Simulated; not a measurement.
# Charge state +1 of H_i (antibonding, by N) in Al3GaN4 (Pm)

Wanted: the geometry of H_i (antibonding, by N) at charge +1 in Al3GaN4 (Pm), and the states that it brings. We take a cell of 96 host atoms with 1 H put in.

Method: plane-wave PAW DFT, PBEsol; relaxation and single points of a defect supercell at fixed charge in a uniform background.

## 1. Set-up

The cell holds 97 atoms: 36 Al, 12 Ga, 48 N and 1 H. Cell: a = 10.087 Å, b = 9.390 Å, c = 10.836 Å, α = 90.0°, β = 90.0°, γ = 90.0°. It derives from Al3GaN4 (space group Pm). Nearest the centre at fractional (0.594, 0.500, 0.674): H97 at 0.00 Å, N78 at 1.03 Å, Al91 at 1.83 Å, Al75 at 1.83 Å, Al73 at 1.85 Å, N93 at 2.36 Å, N77 at 2.36 Å, N80 at 2.70 Å. The cell carries charge +1.

Known beforehand: the electronic dielectric constant, (4.99, 4.79, 4.80), and the static one, (9.98, 8.63, 8.67), from a response run on this crystal (DFPT, PBEsol) at that run's own cell.

The cell's shortest repeat is 9.4 Å.

## 2. Geometry, PBEsol

Each atom starts 0.05 Å or so off its site in a random direction: a symmetric start keeps its symmetry, and would miss off-centre moves and Jahn–Teller distortions. Forces are taken at one point at (¼, ¼, ¼). The cell holds 1 electron fewer than the neutral one, with a uniform background that keeps it neutral on the whole.

Contents of qp1.relax/input.yaml:

```yaml
crystal:
  lattice:
    - [10.08692036, 0.0, 0.00025278]
    - [0.0, 9.39015678, 0.0]
    - [-0.00644816, 0.0, 10.83601904]
  atoms:
    - { symbol: Al, position: [0.25011429, 0.16666667, 0.08366547] }
    - { symbol: Al, position: [0.00045975, 0.16666667, 0.41740262] }
    - { symbol: Al, position: [0.00054363, 0.0, 0.16584607] }
    - { symbol: Ga, position: [0.24970976, 0.0, 0.33310101] }
    - { symbol: "N", position: [0.05558729, 0.0, 0.33316331] }
    - { symbol: "N", position: [0.06122767, 0.16666667, 0.08357752] }
    - { symbol: "N", position: [0.31256195, 0.16666667, 0.42009678] }
    - { symbol: "N", position: [0.31159516, 0.0, 0.16314772] }
    - { symbol: Al, position: [0.25011429, 0.16666667, 0.58366547] }
    - { symbol: Al, position: [0.00045975, 0.16666667, 0.91740262] }
    - { symbol: Al, position: [0.00054363, 0.0, 0.66584607] }
    - { symbol: Ga, position: [0.24970976, 0.0, 0.83310101] }
    - { symbol: "N", position: [0.05558729, 0.0, 0.83316331] }
    - { symbol: "N", position: [0.06122767, 0.16666667, 0.58357752] }
    - { symbol: "N", position: [0.31256195, 0.16666667, 0.92009678] }
    - { symbol: "N", position: [0.31159516, 0.0, 0.66314772] }
    - { symbol: Al, position: [0.25011429, 0.5, 0.08366547] }
    - { symbol: Al, position: [0.00045975, 0.5, 0.41740262] }
    - { symbol: Al, position: [0.00054363, 0.33333333, 0.16584607] }
    - { symbol: Ga, position: [0.24970976, 0.33333333, 0.33310101] }
    - { symbol: "N", position: [0.05558729, 0.33333333, 0.33316331] }
    - { symbol: "N", position: [0.06122767, 0.5, 0.08357752] }
    - { symbol: "N", position: [0.31256195, 0.5, 0.42009678] }
    - { symbol: "N", position: [0.31159516, 0.33333333, 0.16314772] }
    - { symbol: Al, position: [0.25011429, 0.5, 0.58366547] }
    - { symbol: Al, position: [0.00045975, 0.5, 0.91740262] }
    - { symbol: Al, position: [0.00054363, 0.33333333, 0.66584607] }
    - { symbol: Ga, position: [0.24970976, 0.33333333, 0.83310101] }
    - { symbol: "N", position: [0.05558729, 0.33333333, 0.83316331] }
    - { symbol: "N", position: [0.06122767, 0.5, 0.58357752] }
    - { symbol: "N", position: [0.31256195, 0.5, 0.92009678] }
    - { symbol: "N", position: [0.31159516, 0.33333333, 0.66314772] }
    - { symbol: Al, position: [0.25011429, 0.83333333, 0.08366547] }
    - { symbol: Al, position: [0.00045975, 0.83333333, 0.41740262] }
    - { symbol: Al, position: [0.00054363, 0.66666667, 0.16584607] }
    - { symbol: Ga, position: [0.24970976, 0.66666667, 0.33310101] }
    - { symbol: "N", position: [0.05558729, 0.66666667, 0.33316331] }
    - { symbol: "N", position: [0.06122767, 0.83333333, 0.08357752] }
    - { symbol: "N", position: [0.31256195, 0.83333333, 0.42009678] }
    - { symbol: "N", position: [0.31159516, 0.66666667, 0.16314772] }
    - { symbol: Al, position: [0.25011429, 0.83333333, 0.58366547] }
    - { symbol: Al, position: [0.00045975, 0.83333333, 0.91740262] }
    - { symbol: Al, position: [0.00054363, 0.66666667, 0.66584607] }
    - { symbol: Ga, position: [0.24970976, 0.66666667, 0.83310101] }
    - { symbol: "N", position: [0.05558729, 0.66666667, 0.83316331] }
    - { symbol: "N", position: [0.06122767, 0.83333333, 0.58357752] }
    - { symbol: "N", position: [0.31256195, 0.83333333, 0.92009678] }
    - { symbol: "N", position: [0.31159516, 0.66666667, 0.66314772] }
    - { symbol: Al, position: [0.75011429, 0.16666667, 0.08366547] }
    - { symbol: Al, position: [0.50045975, 0.16666667, 0.41740262] }
    - { symbol: Al, position: [0.50054363, 0.0, 0.16584607] }
    - { symbol: Ga, position: [0.74970976, 0.0, 0.33310101] }
    - { symbol: "N", position: [0.55558729, 0.0, 0.33316331] }
    - { symbol: "N", position: [0.56122767, 0.16666667, 0.08357752] }
    - { symbol: "N", position: [0.81256195, 0.16666667, 0.42009678] }
    - { symbol: "N", position: [0.81159516, 0.0, 0.16314772] }
    - { symbol: Al, position: [0.75011429, 0.16666667, 0.58366547] }
    - { symbol: Al, position: [0.50045975, 0.16666667, 0.91740262] }
    - { symbol: Al, position: [0.50054363, 0.0, 0.66584607] }
    - { symbol: Ga, position: [0.74970976, 0.0, 0.83310101] }
    - { symbol: "N", position: [0.55558729, 0.0, 0.83316331] }
    - { symbol: "N", position: [0.56122767, 0.16666667, 0.58357752] }
    - { symbol: "N", position: [0.81256195, 0.16666667, 0.92009678] }
    - { symbol: "N", position: [0.81159516, 0.0, 0.66314772] }
    - { symbol: Al, position: [0.75011429, 0.5, 0.08366547] }
    - { symbol: Al, position: [0.50045975, 0.5, 0.41740262] }
    - { symbol: Al, position: [0.50054363, 0.33333333, 0.16584607] }
    - { symbol: Ga, position: [0.74970976, 0.33333333, 0.33310101] }
    - { symbol: "N", position: [0.55558729, 0.33333333, 0.33316331] }
    - { symbol: "N", position: [0.56122767, 0.5, 0.08357752] }
    - { symbol: "N", position: [0.81256195, 0.5, 0.42009678] }
    - { symbol: "N", position: [0.81159516, 0.33333333, 0.16314772] }
    - { symbol: Al, position: [0.75011429, 0.5, 0.58366547] }
    - { symbol: Al, position: [0.50045975, 0.5, 0.91740262] }
    - { symbol: Al, position: [0.50054363, 0.33333333, 0.66584607] }
    - { symbol: Ga, position: [0.74970976, 0.33333333, 0.83310101] }
    - { symbol: "N", position: [0.55558729, 0.33333333, 0.83316331] }
    - { symbol: "N", position: [0.56122767, 0.5, 0.58357752] }
    - { symbol: "N", position: [0.81256195, 0.5, 0.92009678] }
    - { symbol: "N", position: [0.81159516, 0.33333333, 0.66314772] }
    - { symbol: Al, position: [0.75011429, 0.83333333, 0.08366547] }
    - { symbol: Al, position: [0.50045975, 0.83333333, 0.41740262] }
    - { symbol: Al, position: [0.50054363, 0.66666667, 0.16584607] }
    - { symbol: Ga, position: [0.74970976, 0.66666667, 0.33310101] }
    - { symbol: "N", position: [0.55558729, 0.66666667, 0.33316331] }
    - { symbol: "N", position: [0.56122767, 0.83333333, 0.08357752] }
    - { symbol: "N", position: [0.81256195, 0.83333333, 0.42009678] }
    - { symbol: "N", position: [0.81159516, 0.66666667, 0.16314772] }
    - { symbol: Al, position: [0.75011429, 0.83333333, 0.58366547] }
    - { symbol: Al, position: [0.50045975, 0.83333333, 0.91740262] }
    - { symbol: Al, position: [0.50054363, 0.66666667, 0.66584607] }
    - { symbol: Ga, position: [0.74970976, 0.66666667, 0.83310101] }
    - { symbol: "N", position: [0.55558729, 0.66666667, 0.83316331] }
    - { symbol: "N", position: [0.56122767, 0.83333333, 0.58357752] }
    - { symbol: "N", position: [0.81256195, 0.83333333, 0.92009678] }
    - { symbol: "N", position: [0.81159516, 0.66666667, 0.66314772] }
    - { symbol: H, position: [0.594328, 0.5, 0.673673] }
  host:
    repeats: [2, 3, 2]
    atoms:
      - { symbol: Al, position: [0.50022857, 0.5, 0.16733093] }
      - { symbol: Al, position: [0.00091951, 0.5, 0.83480524] }
      # ... 6 more atoms of the perfect host
total_charge: 1
basis:
  ecutwfc: 420
  xc_grid: 2
hamiltonian:
  xc: pbesol
kpoints:
  mp_grid: { grid: [1, 1, 1], shift: [0.25, 0.25, 0.25] }
scf:
  occupations: { method: fixed }
  max_iter: 60
output:
  forces: true
  charged_corrections:
    epsilon: [4.99, 4.79, 4.8]
    static_epsilon: [9.98, 8.63, 8.67]
    defect_position: [0.594328, 0.5, 0.673673]
relax:
  f_tol: 0.02
  max_steps: 80
  random_displacement: { amplitude: 0.05, seed: 6400 }
checkpoint:
  write: "../qp1.relax.run"
  compress: false
  write_wavefunctions: true
  write_every: 100000
```

Command:

```
$ dft run input.yaml --threads 4 --pin off --max-ram 7536MiB --backend cpu --events-out ev --progress --plain --runs-dir out
```

Numbers of over 12 decimals in the logs are rounded to 6 here.

The log of the run:

```text
[... repeated set-up lines and file paths are left out, and long positions are rounded to six places ...]
Engine: dft, aarch64-unknown-linux-gnu
Pseudopotentials: kind: paw
Pseudopotential: Al, paw, valence charge 3, recommended cutoff 420 eV (normal), Al.paw
Pseudopotential: Ga, paw, valence charge 13, recommended cutoff 420 eV (normal), Ga.paw
Pseudopotential: N, paw, valence charge 5, recommended cutoff 420 eV (normal), N.paw
Pseudopotential: H, paw, valence charge 1, recommended cutoff 420 eV (normal), H.paw
Functional definition: PBEsol
  exchange = pbesol_x
  correlation = pbesol_c
Crystal: 97 atoms, lattice volume = 1026.364 Å³
Basis set: ecut = 420 eV, 20007 PW (Γ), exchange–correlation on 144×128×150 points (8 copies of the dense FFT grid, shifted against one another)
Bands: 349, of which v1, the nominal top of the filled ones, is band 252 counted from 1 (251 counted from 0)
Symmetry: 1 space group operations
k-points: 1
Non-local potential: Al, projectors of the file, l = 0: 2, l = 1: 2, l = 2: 1
Non-local potential: Ga, projectors of the file, l = 0: 2, l = 1: 2, l = 2: 3, l = 3: 1
Non-local potential: N, projectors of the file, l = 0: 2, l = 1: 2, l = 2: 1
Non-local potential: H, projectors of the file, l = 0: 2, l = 1: 1
PAW form: soft (Blöchl's): semilocal exchange-correlation on the pseudo side does not see the compensation charge
PAW frozen core: Al, regenerated for the run's functional, and the local potential with it (the file was generated under x = pbe(κ = 0.804, μ = 0.219515), c = pbe(β = 0.066725))
PAW frozen core: Ga, regenerated for the run's functional, and the local potential with it (the file was generated under x = pbe(κ = 0.804, μ = 0.219515), c = pbe(β = 0.066725))
PAW frozen core: N, regenerated for the run's functional, and the local potential with it (the file was generated under x = pbe(κ = 0.804, μ = 0.219515), c = pbe(β = 0.066725))
PAW one-centre angular grid: Al, 110 points (default); XC on 64 Gauss nodes
PAW one-centre angular grid: Ga, 590 points (default); XC on 64 Gauss nodes
PAW one-centre angular grid: N, 110 points (default); XC on 64 Gauss nodes
PAW one-centre angular grid: H, 110 points (default); XC on 64 Gauss nodes
Initial density: superposition of atomic densities (neutral atoms scaled as one to the charged cell's electrons: chi_scale 0, normalization atom), corrected by the library's trained network
Initial wavefunctions: pseudopotential atomic-orbital guess
Functional: x = pbesol(κ = 0.804, μ = 0.123457), c = pbesol(β = 0.046)
SCF iter   1: F=—  HF=-82108.956415 eV  |F-HF|=—  |Δ(HF+E_count)|=         —  Δρ=9.75e-3  dr2=1.39e0  ethr=1.77e-3  ⟨swp⟩=4.0  Hψ=1164  notcnv=0  defer=95
preconditioner: auto → Resta (q_TF=auto, 2.423 Å⁻¹)  ε∞=4.1  [insulator: Δε(μ)=3.820 eV  Ē_g=14.754 eV  n_scr=252 (ndim 8)  ℏωp=26.0 eV  f_vac=0.000  ε∞_Penn≈4.1]
SCF iter   2: F=—  HF=-82108.562750 eV  |F-HF|=—  |Δ(HF+E_count)|=   3.94e-1  Δρ=2.19e-3  dr2=1.25e-1  ethr=2.77e-4  ⟨swp⟩=3.0  Hψ=647  notcnv=0  defer=95
SCF iter   3: F=—  HF=-82108.522152 eV  |F-HF|=—  |Δ(HF+E_count)|=   4.06e-2  Δρ=1.19e-3  dr2=3.14e-2  ethr=2.48e-5  ⟨swp⟩=3.0  Hψ=513  notcnv=0  defer=95
SCF iter   4: F=—  HF=-82108.512812 eV  |F-HF|=—  |Δ(HF+E_count)|=   9.34e-3  Δρ=5.36e-4  dr2=2.78e-3  ethr=6.23e-6  ⟨swp⟩=3.0  Hψ=513  notcnv=0  defer=95
SCF iter   5: F=—  HF=-82108.509734 eV  |F-HF|=—  |Δ(HF+E_count)|=   3.08e-3  Δρ=1.76e-4  dr2=4.04e-4  ethr=5.51e-7  ⟨swp⟩=2.0  Hψ=463  notcnv=0  defer=95
SCF iter   6: F=—  HF=-82108.509585 eV  |F-HF|=—  |Δ(HF+E_count)|=   1.49e-4  Δρ=4.92e-5  dr2=3.36e-5  ethr=8.01e-8  ⟨swp⟩=2.0  Hψ=509  notcnv=0  defer=95
SCF iter   7: F=-82108.509577 eV  HF=-82108.509581 eV  |F-HF|=4.18e-6  |Δ(HF+E_count)|=   3.99e-6  Δρ=2.76e-5  dr2=7.58e-6  ethr=1.98e-9  ⟨swp⟩=4.0  Hψ=1001  notcnv=0
SCF 1 converged in 7 iterations: F = -82108.509577 eV  dr2 = 7.58e-6
  greatest PAW one-centre occupation: 0.996 electrons in one spin orbital (limit 2), on the Ga atom at site 59 (counted from 0), in its partial waves of l = 2
relax step   1: F+E_penalty+E_count = -82108.50957698 eV  Δ(F+E_penalty+E_count) = +0.000e0 eV  max|allowed force component| = 4.301e0 eV/Å  Δτ_max = 0.0000 Å  (7 SCF iters, dr2 threshold 1.00e-5 eV, accepted)
[... the SCF cycles and remarks between the steps are left out from here to the last step ...]
relax step   2: F+E_penalty+E_count = -82111.08897175 eV  Δ(F+E_penalty+E_count) = -2.579e0 eV  max|allowed force component| = 1.685e0 eV/Å  Δτ_max = 0.1101 Å  (6 SCF iters, dr2 threshold 1.00e-4 eV, accepted)
relax step   3: F+E_penalty+E_count = -82111.43005328 eV  Δ(F+E_penalty+E_count) = -3.411e-1 eV  max|allowed force component| = 7.079e0 eV/Å  Δτ_max = 0.2000 Å  (7 SCF iters, dr2 threshold 1.00e-4 eV, accepted)
relax step   4: F+E_penalty+E_count = -82112.01028299 eV  Δ(F+E_penalty+E_count) = -5.802e-1 eV  max|allowed force component| = 6.889e-1 eV/Å  Δτ_max = 0.1948 Å  (5 SCF iters, dr2 threshold 1.00e-4 eV, accepted)
relax step   5: F+E_penalty+E_count = -82112.02316555 eV  Δ(F+E_penalty+E_count) = -1.288e-2 eV  max|allowed force component| = 4.359e-2 eV/Å  Δτ_max = 0.0204 Å  (4 SCF iters, dr2 threshold 2.97e-5 eV, accepted)
relax step   6: F+E_penalty+E_count = -82112.02399358 eV  Δ(F+E_penalty+E_count) = -8.280e-4 eV  max|allowed force component| = 3.125e-2 eV/Å  Δτ_max = 0.0229 Å  (6 SCF iters, accepted)
SCF iter   1: F=—  HF=-82112.026752 eV  |F-HF|=—  |Δ(HF+E_count)|=         —  Δρ=2.07e-4  dr2=2.64e-4  ethr=2.83e-7  ⟨swp⟩=5.0  Hψ=760  notcnv=0  defer=95
SCF iter   2: F=—  HF=-82112.026692 eV  |F-HF|=—  |Δ(HF+E_count)|=   5.92e-5  Δρ=1.06e-4  dr2=6.60e-5  ethr=5.25e-8  ⟨swp⟩=2.0  Hψ=551  notcnv=0  defer=93
SCF iter   3: F=—  HF=-82112.024196 eV  |F-HF|=—  |Δ(HF+E_count)|=   2.50e-3  Δρ=3.06e-5  dr2=8.90e-6  ethr=1.31e-8  ⟨swp⟩=2.0  Hψ=509  notcnv=0  defer=92
SCF iter   4: F=—  HF=-82112.024195 eV  |F-HF|=—  |Δ(HF+E_count)|=   1.77e-6  Δρ=7.48e-6  dr2=3.80e-7  ethr=1.77e-9  ⟨swp⟩=2.0  Hψ=509  notcnv=0  defer=92
SCF iter   5: F=-82112.024195 eV  HF=-82112.024195 eV  |F-HF|=3.71e-8  |Δ(HF+E_count)|=   6.52e-9  Δρ=2.07e-6  dr2=4.28e-8  ethr=1.98e-11  ⟨swp⟩=4.0  Hψ=977  notcnv=0
SCF 7 converged in 5 iterations: F = -82112.024195 eV  dr2 = 4.28e-8
relax step   7: F+E_penalty+E_count = -82112.02419460 eV  Δ(F+E_penalty+E_count) = -2.010e-4 eV  max|allowed force component| = 1.004e-2 eV/Å  Δτ_max = 0.0081 Å  (5 SCF iters, accepted)
NSCF: frozen V_eff on 1 k-points
the band table was solved once a step of the walk had ended and its energy, with any forces and stress, was formed, with the checks that follow a solve (1609 applications of the Hamiltonian). They found nothing against the state; [...]
SCF converged after 5 iterations
Free energy (F): -82112.024195 eV
Harris-Foulkes:  -82112.024195 eV  (|F-HF|=3.71e-8)
Internal energy: -82112.024195 eV  (E = F + TS)
E sigma→0 (E₀):  -82112.024195 eV
Fermi energy:    7.561771 eV
--- Per-component energies (eV) ---
  E_band       = 271.909211
  E_kinetic    = 8678.085589
  E_local      = -38017.242810  (includes V_loc(G=0)·N_el)
  E_nonlocal   = 7710.363109
  E_hartree    = 16731.503645
  E_xc         = -5157.156065
  E_vxc        = -5475.392531  (∫ρ·V_xc dr)
  E_paw        = -45711.809162  (= ΣΔE_a)
  E_vpaw       = -6086.917230  (= ΣTr[D̂ρ^β])
  E_aug_tail   = 0.002375  (compensation charges beyond the density's cutoff)
  E_ewald      = -26358.164357
  E_core_change = 12.393482  (= ΣΔE_core)
  E_smearing   = -0.000000  (= −TS)
  E_closure    = 0.000000  (closes the sum)
  E_deformation_potential = 17.420058  (in the stress; not in F)
  Σ components = -82112.024195   (vs F -82112.024195, Δ=0.00e0)
--- Forces (eV/Å), atoms counted from 1 ---
  atom   1  Al     0.00008630    -0.00056333    -0.00015846
  atom   2  Al    -0.00073538     0.00065241    -0.00023944
  [... 70 atoms left out ...]
  atom  73  Al    -0.00279912     0.00004984    -0.00053375
  atom  74  Al     0.00186899     0.00014829    -0.00342178
  atom  75  Al     0.00234568    -0.00293638     0.00013966
  [... 1 atom left out ...]
  atom  77  N      0.00148159     0.00166012    -0.00105815
  atom  78  N     -0.00590205     0.00039875     0.01004467
  [... 1 atom left out ...]
  atom  80  N      0.00136703     0.00019724     0.00118679
  [... 10 atoms left out ...]
  atom  91  Al     0.00277997     0.00266243    -0.00057605
  [... 1 atom left out ...]
  atom  93  N      0.00143196    -0.00135592    -0.00015980
  [... 2 atoms left out ...]
  atom  96  N      0.00136066     0.00007130     0.00114950
  atom  97  H      0.00222716    -0.00050358     0.00556641
  max |Σ_I F_I| component: 2.71e-5 eV/Å
--- Charged-cell corrections in eV (Makov–Payne, q = +1.000 e, ε = [9.980, 8.630, 8.670]) ---
  F (periodic)     = -82112.024195  (uncorrected; the corrections below are reported, never added to it)
  E_corr1          = +0.221687  (monopole, q²α_M/2ε̄L, of the cell on which ε is isotropic)
  F Makov-Payne    = -82111.802508  (F + E_corr1; no measured alignment; for a localised charge, not one spread in a band: unchecked)
  no potential alignment in this run, which stands beside a crystal: run the host's input off dft write-host-input, and read the two finished runs by dft place-levels (neither reads a slab, a wire or a sheet, whose cell leaves a vacuum)
--- Band table (eV) ---
  k-point 0: bands = ["-8.4634", "-7.3928", "-7.1241", "-7.0709", [... 341 left out ...] "17.4453", "17.4694", "17.5068", "17.5718"]
--- Relaxed structure (7 steps of the walk, 7 accepted, 0 SCFs on fresh bases) ---
  F+E_penalty+E_count = -82112.02419460 eV   max|allowed force component| = 1.004e-2 eV/Å
  atoms:
    - { symbol: Al, position: [0.249638, 0.166651, 0.083980] }
    - { symbol: Al, position: [-0.000163, 0.166377, 0.416723] }
    [... 70 atoms left out ...]
    - { symbol: Al, position: [0.764352, 0.499902, 0.580204] }
    - { symbol: Al, position: [0.498516, 0.499977, 0.918421] }
    - { symbol: Al, position: [0.491854, 0.319250, 0.667604] }
    [... 1 atom left out ...]
    - { symbol: N, position: [0.554495, 0.334055, 0.831083] }
    - { symbol: N, position: [0.565062, 0.499939, 0.594056] }
    [... 1 atom left out ...]
    - { symbol: N, position: [0.811521, 0.332778, 0.662618] }
    [... 10 atoms left out ...]
    - { symbol: Al, position: [0.491850, 0.680688, 0.667598] }
    [... 1 atom left out ...]
    - { symbol: N, position: [0.554517, 0.665882, 0.831069] }
    [... 2 atoms left out ...]
    - { symbol: N, position: [0.811503, 0.667052, 0.662610] }
    - { symbol: H, position: [0.592530, 0.499980, 0.687941] }
```

The job ended after 2.1 min (4 threads of Arm Neoverse V1, shared host; peak memory 2.2 GiB; 7.9 min of CPU time).

The steps of the relaxation:

```
step  energy less that of the first step (eV)  largest force component (eV/Å)
   1                                   0.0000                          4.3013
   2                                  -2.5794                          1.6852
   3                                  -2.9205                          7.0786
   4                                  -3.5007                          0.6889
   5                                  -3.5136                          0.0436
   6                                  -3.5144                          0.0312
   7                                  -3.5146                          0.0100
```

The atoms that moved most (Å, from the sites as typed, ahead of the random displacement, the mean shift of all atoms taken out):

```
atom      dx      dy      dz  length
Al91  -0.081   0.132   0.018   0.156
Al75  -0.081  -0.132   0.018   0.156
Al73   0.150   0.000  -0.039   0.155
 H97  -0.011   0.000   0.154   0.154
 N78   0.045   0.000   0.113   0.121
 N71   0.013   0.000  -0.038   0.040
 N32  -0.034  -0.009  -0.002   0.035
 N48  -0.034   0.009  -0.002   0.035
```

The largest force component ends at 0.0100 eV/Å, within the tolerance of 0.02 eV/Å. The energy fell by 3.51 eV, counted from the randomly displaced start.

Neighbours of H97 at the end:

```
atom  distance (Å)
 N78         1.054
Al91         1.990
Al75         1.990
Al73         2.090
 N93         2.232
 N77         2.232
Al74         2.672
 N96         2.723
 N80         2.724
Ga92         2.733
Ga76         2.733
```

(Continued in part 2 of 2.)

[Logs are printed without paths, hosts, clocks, repeated set-up lines and the standing remarks that a program may print on its own settings, such as how far it seeks lower states.]

[Hosts, paths, dates, database ids (printed as entryN), source tags and the programs' standing remarks are cut or masked in the printed files.]

[A defect's name tells the site on which it was built; relaxed atoms can leave that site.]

[For some hosts the program warned that the k-mesh of the response run may be too coarse for force constants and the static dielectric constant; such warnings are not shown here.]
